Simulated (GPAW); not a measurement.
Consider Cu2Se (Berzelianite, F-43m).

```xyz
3
Lattice="0.0000 2.9200 2.9200 2.9200 0.0000 2.9200 2.9200 2.9200 0.0000" Properties=species:S:1:pos:R:3 pbc="T T T"
Se    0.0000    0.0000    0.0000
Cu    2.9200    2.9200    2.9200
Cu    4.3800    4.3800    4.3800
```

Absorber: atom 2, with 4 Cu at 2.53 Å and 6 Se at 2.92 Å (10-fold, site symmetry -43m). Method: GPAW, PBE, excited-electron core hole (neutral cell), 18-atom cell with 7.2 Å between holes, 4×5×5 k points, dipole transitions, Gaussian full width 1.55 eV up to 4 eV, rising linearly to 3.5 eV at 25 eV.

The database entry behind the starting cell is an old determination (1945), so it need not match the best structure at ambient conditions.

Question: What does the Cu K edge look like?

Main maxima up to 30 eV above the zero (height): 4.2 eV (1.60), 7.0 eV (1.11), 18.8 eV (1.33) and 29.4 eV (1.06). A K edge sees empty p states on the absorber. The total-energy difference is 9009.80 eV. One term is added: -29.93 eV, since the hole is spin-paired here and a spin-polarised one costs that much less in the free atom (computed apart). The photon energy is then 8979.86 eV. The tabulated edge of the element is 8979 eV. The functional leaves an error of a few eV in such absolute values.

The Cu K spectrum (energy from the lowest empty level; intensity scaled to a mean of 1 over the first 20 eV):

```tsv
E (eV)	intensity
-2.0	0.00
-1.5	0.00
-1.0	0.01
-0.5	0.06
0.0	0.16
0.5	0.34
1.0	0.52
1.5	0.61
2.0	0.67
2.5	0.82
3.0	1.06
3.5	1.33
4.0	1.56
4.5	1.56
5.0	1.34
5.5	1.13
6.0	1.06
6.5	1.08
7.0	1.11
7.5	1.08
8.0	0.98
8.5	0.88
9.0	0.84
9.5	0.84
10.0	0.85
10.5	0.86
11.0	0.85
11.5	0.83
12.0	0.81
12.5	0.80
13.0	0.80
13.5	0.84
14.0	0.89
14.5	0.95
15.0	1.01
15.5	1.06
16.0	1.09
16.5	1.13
17.0	1.18
17.5	1.23
18.0	1.29
18.5	1.32
19.0	1.32
19.5	1.26
20.0	1.16
20.5	1.04
21.0	0.91
21.5	0.82
22.0	0.76
22.5	0.74
23.0	0.74
23.5	0.76
24.0	0.78
24.5	0.82
25.0	0.85
25.5	0.88
26.0	0.91
26.5	0.94
27.0	0.97
27.5	1.00
28.0	1.02
28.5	1.04
29.0	1.06
29.5	1.06
30.0	1.05
30.5	1.04
31.0	1.02
31.5	1.01
32.0	1.00
```

The script folds with a Gaussian, whereas the core hole's own line is a Lorentzian, so the onset is too steep and the first peak too high. The unit cell's mesh shows no gap over 0.35 eV. That is right for a metallic compound; for a small-gap or correlated insulator it would be the fault of the functional or of the assumed magnetic order, and the hole would be screened too well. The crystal has 2 inequivalent Cu sites and not all are shown here, while a measurement adds them all. Lifetime broadening is put in by hand, and intensities beyond about 20 eV depend on it and on the partial waves; weight that the partial waves miss at high energy is lost. The structure is a published determination, not relaxed.

What the underlying runs cost (GPAW, PBE, Cu2Se, cutoff 430 eV), all on 4 MPI ranks of Arm Neoverse V2, shared host:

| run | atoms | k-mesh | spectrum's k-mesh | empty bands | core hole | wall time |
| --- | --- | --- | --- | --- | --- | --- |
| SCF | 3 | 7×7×7 | – | – | – | 5.4 s |
| core-level spectrum | 18 | 4×4×4 | 4×5×5 | 180 | XCH | 10 min |

[Banner, clock and machine lines of the logs are left out without a mark of their own.]

[Logs are printed without paths, hosts, clocks, repeated set-up lines and the standing remarks that a program may print on its own settings, such as how far it seeks lower states.]

[Hosts, paths, dates, database ids (printed as entryN), source tags and the programs' standing remarks are cut or masked in the printed files.]

[Lists of maxima count a maximum above −3 eV only where it reaches 4 % of the highest in the window and stands out from its surroundings by 2 % of it (1.5 % where it reaches 55 %); shoulders and weaker maxima are passed over, and of the rest the first, up to two pre-edge ones and the few strongest are named.]
